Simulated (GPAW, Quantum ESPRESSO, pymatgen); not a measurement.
**ScSi2: is the PBE cell converged?**

A determination of ScSi2 (Journal of Alloys Compd. 203 259 1994; from the Crystallography Open Database) has the symmetry P6/mmm by its coordinates and, in the standard setting, a = 3.6620 Å, c = 3.8790 Å; the temperature isn't stated. Of 1 other database entry left by a screen for date, conditions and known doubts (one for each paper, copies merged, outliers from papers on other subjects dropped), 1 agrees within 0.3 % on the edges; its volume differs by -0.3 %. The calculations give a static lattice, without the thermal and zero-point expansion that the measured cell holds, so a cell somewhat smaller than measured can be the better one. The base settings aren't converged: a denser mesh moves the PBE volume by -0.3 %. Before PBE is judged against this, how far do numerical settings and the program move its result?

Program: Quantum ESPRESSO 7.5. Level of theory: plane-wave DFT, scalar-relativistic, without spin-orbit coupling; levels PBE, program as each step says. Results are calculated unless marked as measured.

Most raw output is cut from this account.

### 1. Set-up

Symmetry: P6/mmm, No. 191, hexagonal system. The conventional cell has a = 3.662 Å, b = 3.662 Å, c = 3.879 Å, α = 90.00°, β = 90.00°, γ = 120.00°. Sc has 12 Si at 2.87 Å nearest. Nearest to Si lie 3 Si at 2.11 Å and 6 Sc at 2.87 Å. Farther neighbours are not listed.

Coordinates:

```cif
data_structure
_symmetry_space_group_name_H-M 'P6/mmm'
_symmetry_Int_Tables_number 191
_cell_length_a 3.6620
_cell_length_b 3.6620
_cell_length_c 3.8790
_cell_angle_alpha 90.000
_cell_angle_beta 90.000
_cell_angle_gamma 120.000
_cell_volume 45.05
loop_
_atom_site_label
_atom_site_type_symbol
_atom_site_symmetry_multiplicity
_atom_site_Wyckoff_symbol
_atom_site_fract_x
_atom_site_fract_y
_atom_site_fract_z
_atom_site_occupancy
Sc1 Sc 1 a 0.00000 0.00000 0.00000 1
Si1 Si 2 d 0.33333 0.66667 0.50000 1
```

### 2. PBE, the base run (Quantum ESPRESSO, GBRV 1.5 ultrasoft)

PBE is the base level; it sets the cell against which the other runs are read. The cutoff is 544 eV.

pw.in

```
&control
  calculation = 'vc-relax'
  pseudo_dir = './'
  outdir = './tmp'
  disk_io = 'none'
  tstress = .true.
  tprnfor = .true.
  forc_conv_thr = 3.89e-04
  etot_conv_thr = 1.0e-4
  nstep = 60
/
&system
  ibrav = 0
  nat = 3
  ntyp = 2
  ecutwfc = 40
  ecutrho = 240
  occupations = 'smearing'
  smearing = 'fd'
  degauss = 0.00367
/
&electrons
  conv_thr = 1.5e-08
  mixing_beta = 0.4
  electron_maxstep = 120
/
&ions
/
&cell
  press_conv_thr = 0.15
/
ATOMIC_SPECIES
  Sc 44.956 sc_pbe_v1.uspp.F.UPF
  Si 28.085 si_pbe_v1.uspp.F.UPF
CELL_PARAMETERS angstrom
  3.66200000 0.00000000 0.00000000
  -1.83100000 3.17138503 0.00000000
  0.00000000 0.00000000 3.87900000
ATOMIC_POSITIONS crystal
  Sc 0.00000000 0.00000000 0.00000000
  Si 0.33333333 0.66666667 0.50000000
  Si 0.66666667 0.33333333 0.50000000
K_POINTS automatic
  10 10 9 0 0 0
```

Run with:

```console
$ OMP_NUM_THREADS=1 mpirun -n 4 pw.x -nk 4 -in pw.in > pw.x.log
```

Run time: 55 s. Hardware: 4 MPI ranks of Arm Neoverse V1, shared host; peak memory 0.32 GiB.

The steps of the relaxation:

```csv
step,energy less that of the first step (eV),largest force (eV/Å),volume (Å³)
1,0.0000,0.0000,45.05
2,-0.7126,0.0000,50.82
3,-0.7904,0.0000,51.90
4,-0.8389,0.0000,52.25
5,-0.8523,0.0000,51.87
6,-0.8553,0.0000,51.40
7,-0.8563,0.0000,51.01
8,-0.8564,0.0000,50.99
9,-0.8608,0.0000,50.99
```

```csv
"conventional cell, symmetrised",before,after,change
a (Å),3.662,4.033,+10.1 %
b (Å),3.662,4.033,+10.1 %
c (Å),3.879,3.620,-6.7 %
volume (Å³/atom),15.02,17.00,+13.2 %
```

Final coordinates:

```
Sc Si
1.0
     4.03297    0.00000    0.00000
    -2.01648    3.49265    0.00000
     0.00000    0.00000    3.62029
Sc Si
1 2
Direct
  0.00000 0.00000 0.00000
  0.33333 0.66667 0.50000
  0.66667 0.33333 0.50000
```

Quantum ESPRESSO ends a cell relaxation with one calculation on a basis chosen anew, whose energy isn't comparable with those of the walk. The program keeps the symmetry of the start, so no distortion to lower symmetry was tested.

Conventional cell: a = 4.0330 Å (+10.13 %), c = 3.6203 Å (-6.67 %); volume 16.998 Å³ an atom.

PBE: volume error +13.2 %.

### 3. PBE, cutoff 735 eV

This run takes the base input with another plane-wave cutoff, for wavefunctions and density alike. Stress converges more slowly with the basis than energy does, so cells feel a low cutoff first.

pw.in: that of step 2 with these lines changed.

```diff
@@ -15,4 +15,4 @@
   ntyp = 2
-  ecutwfc = 40
-  ecutrho = 240
+  ecutwfc = 54
+  ecutrho = 324
   occupations = 'smearing'
```

Wall time 1.7 min (4 MPI ranks); peak memory 0.39 GiB; 6.8 min of CPU time.

Conventional cell: a = 4.0339 Å (+10.15 %), c = 3.6208 Å (-6.66 %); volume 17.008 Å³ an atom.

PBE, cutoff 735 eV: volume error +13.3 %, against +13.2 % for PBE; the edges move by 0.02 % at most.

### 4. PBE, k-mesh 8×8×7

This run takes the base input with another k-mesh, to see whether the cell has converged in Brillouin-zone sampling.

pw.in: that of step 3 with these lines changed.

```diff
@@ -15,4 +15,4 @@
   ntyp = 2
-  ecutwfc = 54
-  ecutrho = 324
+  ecutwfc = 40
+  ecutrho = 240
   occupations = 'smearing'
@@ -43,2 +43,2 @@
 K_POINTS automatic
-  10 10 9 0 0 0
+  8 8 7 0 0 0
```

The job ended after 40 s (4 MPI ranks; peak memory 0.31 GiB; 2.7 min of CPU time).

Conventional cell: a = 4.0377 Å (+10.26 %), c = 3.5995 Å (-7.21 %); volume 16.940 Å³ an atom.

PBE, k-mesh 8×8×7: volume error +12.8 %, against +13.2 % for PBE; the edges move by 0.57 % at most.

### 5. PBE, cutoff 408 eV

pw.in: that of step 4 with these lines changed.

```diff
@@ -15,4 +15,4 @@
   ntyp = 2
-  ecutwfc = 40
-  ecutrho = 240
+  ecutwfc = 30
+  ecutrho = 180
   occupations = 'smearing'
@@ -43,2 +43,2 @@
 K_POINTS automatic
-  8 8 7 0 0 0
+  10 10 9 0 0 0
```

Elapsed: 37 s, on 4 MPI ranks; peak memory 0.27 GiB; 2.5 min of CPU time.

Conventional cell: a = 4.0306 Å (+10.07 %), c = 3.6216 Å (-6.64 %); volume 16.984 Å³ an atom.

PBE, cutoff 408 eV: volume error +13.1 %, against +13.2 % for PBE; the edges move by 0.06 % at most.

### 6. PBE, k-mesh 13×13×12

pw.in: that of step 5 with these lines changed.

```diff
@@ -15,4 +15,4 @@
   ntyp = 2
-  ecutwfc = 30
-  ecutrho = 180
+  ecutwfc = 40
+  ecutrho = 240
   occupations = 'smearing'
@@ -43,2 +43,2 @@
 K_POINTS automatic
-  10 10 9 0 0 0
+  13 13 12 0 0 0
```

It took 1.9 min on 4 MPI ranks; peak memory 0.34 GiB; 7.5 min of CPU time.

Conventional cell: a = 4.0305 Å (+10.06 %), c = 3.6145 Å (-6.82 %); volume 16.950 Å³ an atom.

PBE, k-mesh 13×13×12: volume error +12.9 %, against +13.2 % for PBE; the edges move by 0.16 % at most.

### 7. PBE (GPAW)

PBE is run once more in GPAW, as an independent check.

An ASE script drives it: GPAW 26.7.0, plane waves to 700 eV, k-mesh 10×10×9, Fermi–Dirac 0.05 eV, symmetry fixed, BFGS on atoms and cell to 0.01 eV/Å.

Run with:

```console
$ OMP_NUM_THREADS=1 mpirun -n 4 gpaw python run.py > run.log
```

Conventional cell: a = 4.0399 Å (+10.32 %), c = 3.6148 Å (-6.81 %); volume 17.031 Å³ an atom.

PBE (GPAW): volume error +13.4 %, against +13.2 % for PBE; the edges move by 0.17 % at most.

### 8. PBE (QE, PseudoDojo)

Quantum ESPRESSO runs PBE again with another set of potentials, PseudoDojo 0.4.1 norm-conserving, and a cutoff of 1143 eV that wasn't tested.

pw.in: that of step 6 with these lines changed.

```diff
@@ -15,4 +15,4 @@
   ntyp = 2
-  ecutwfc = 40
-  ecutrho = 240
+  ecutwfc = 84
+  ecutrho = 336
   occupations = 'smearing'
@@ -32,4 +32,4 @@
 ATOMIC_SPECIES
-  Sc 44.956 sc_pbe_v1.uspp.F.UPF
-  Si 28.085 si_pbe_v1.uspp.F.UPF
+  Sc 44.956 Sc.upf
+  Si 28.085 Si.upf
 CELL_PARAMETERS angstrom
@@ -43,2 +43,2 @@
 K_POINTS automatic
-  13 13 12 0 0 0
+  10 10 9 0 0 0
```

Run with:

```console
$ OMP_NUM_THREADS=1 mpirun -n 4 pw.x -nk 4 -in pw.in > pw.x.log
```

It took 2.9 min on 4 MPI ranks; peak memory 0.33 GiB; 12 min of CPU time.

Conventional cell: a = 4.0337 Å (+10.15 %), c = 3.6213 Å (-6.64 %); volume 17.009 Å³ an atom.

PBE (QE, PseudoDojo): volume error +13.3 %, against +13.2 % for PBE; the edges move by 0.03 % at most.

### 9. PBE, at most 3 SCF cycles

The next run changes the settings shown in the input.

pw.in: that of step 8 with these lines changed.

```diff
@@ -9,3 +9,3 @@
   etot_conv_thr = 1.0e-4
-  nstep = 60
+  nstep = 30
 /
@@ -15,4 +15,4 @@
   ntyp = 2
-  ecutwfc = 84
-  ecutrho = 336
+  ecutwfc = 40
+  ecutrho = 240
   occupations = 'smearing'
@@ -24,3 +24,3 @@
   mixing_beta = 0.4
-  electron_maxstep = 120
+  electron_maxstep = 3
 /
@@ -32,4 +32,4 @@
 ATOMIC_SPECIES
-  Sc 44.956 Sc.upf
-  Si 28.085 Si.upf
+  Sc 44.956 sc_pbe_v1.uspp.F.UPF
+  Si 28.085 si_pbe_v1.uspp.F.UPF
 CELL_PARAMETERS angstrom
```

Elapsed: 4 s, on 4 MPI ranks; peak memory 0.26 GiB.

The fault put into the input: too few SCF iterations (max_iter = 3).

No self-consistent density was reached, so no force or stress could be trusted. The cure is the default iteration limit.

### 10. Side by side

```csv
run,Δa (%),Δc (%),c/a,ΔV (%),wall time
PBE,+10.13,-6.67,0.8977,+13.2,55 s
"PBE, cutoff 735 eV",+10.15,-6.66,0.8976,+13.3,1.7 min
"PBE, k-mesh 8×8×7",+10.26,-7.21,0.8915,+12.8,40 s
"PBE, cutoff 408 eV",+10.07,-6.64,0.8985,+13.1,37 s
"PBE, k-mesh 13×13×12",+10.06,-6.82,0.8968,+12.9,1.9 min
PBE (GPAW),+10.32,-6.81,0.8948,+13.4,-
"PBE (QE, PseudoDojo)",+10.15,-6.64,0.8978,+13.3,2.9 min
```

The measured c/a is 1.0593. Quantum ESPRESSO times are on 4 MPI ranks of Arm Neoverse V1, shared host.

### 11. Outcome

```yaml
measured_volume: 15.016 Å³ an atom
pbe_base_settings: 16.998 Å³ an atom (+13.2 %)
range_over_the_runs_of_the_table: +12.8 to +13.4 %
```

Among the runs of the table, settings and programs move the PBE volume by 0.4 points at most (PBE, k-mesh 8×8×7) and single edges by 0.54 %, against a volume error of +13.2 % in the base run. A denser mesh and a higher cutoff move no edge by more than 0.16 %, so the base run isn't converged beyond that, and a plateau wasn't shown. Across programs and their potentials the volume differs by +0.2 points (PBE (GPAW)) and +0.1 points (PBE (QE, PseudoDojo)); their own cutoffs and meshes weren't tested, so this compares set-ups and not programs. Thermal and zero-point motion add to the measured volume, from a few tenths of a percent in stiff or open networks to a few percent in soft salts, soft metals and crystals of the lightest elements. A static lattice lacks it, so the fair target lies below the measured volume, by an amount that wasn't calculated. The other entries differ from the reference by up to 0.3 % in volume. All levels shown miss the measured volume to the same side. That can come from the entry (sample, temperature, coordinates) or from the electronic state as well as from the functionals, and the runs don't tell which. The series held 11 more runs that this account leaves out, of which 1 used unsound settings on purpose. Their results may lie outside the ranges given here.

[Logs are printed without paths, hosts, clocks, repeated set-up lines and the standing remarks that a program may print on its own settings, such as how far it seeks lower states.]

[Hosts, paths, dates, database ids (printed as entryN), source tags and the programs' standing remarks are cut or masked in the printed files.]

[Quantum ESPRESSO's closing line is left out.]
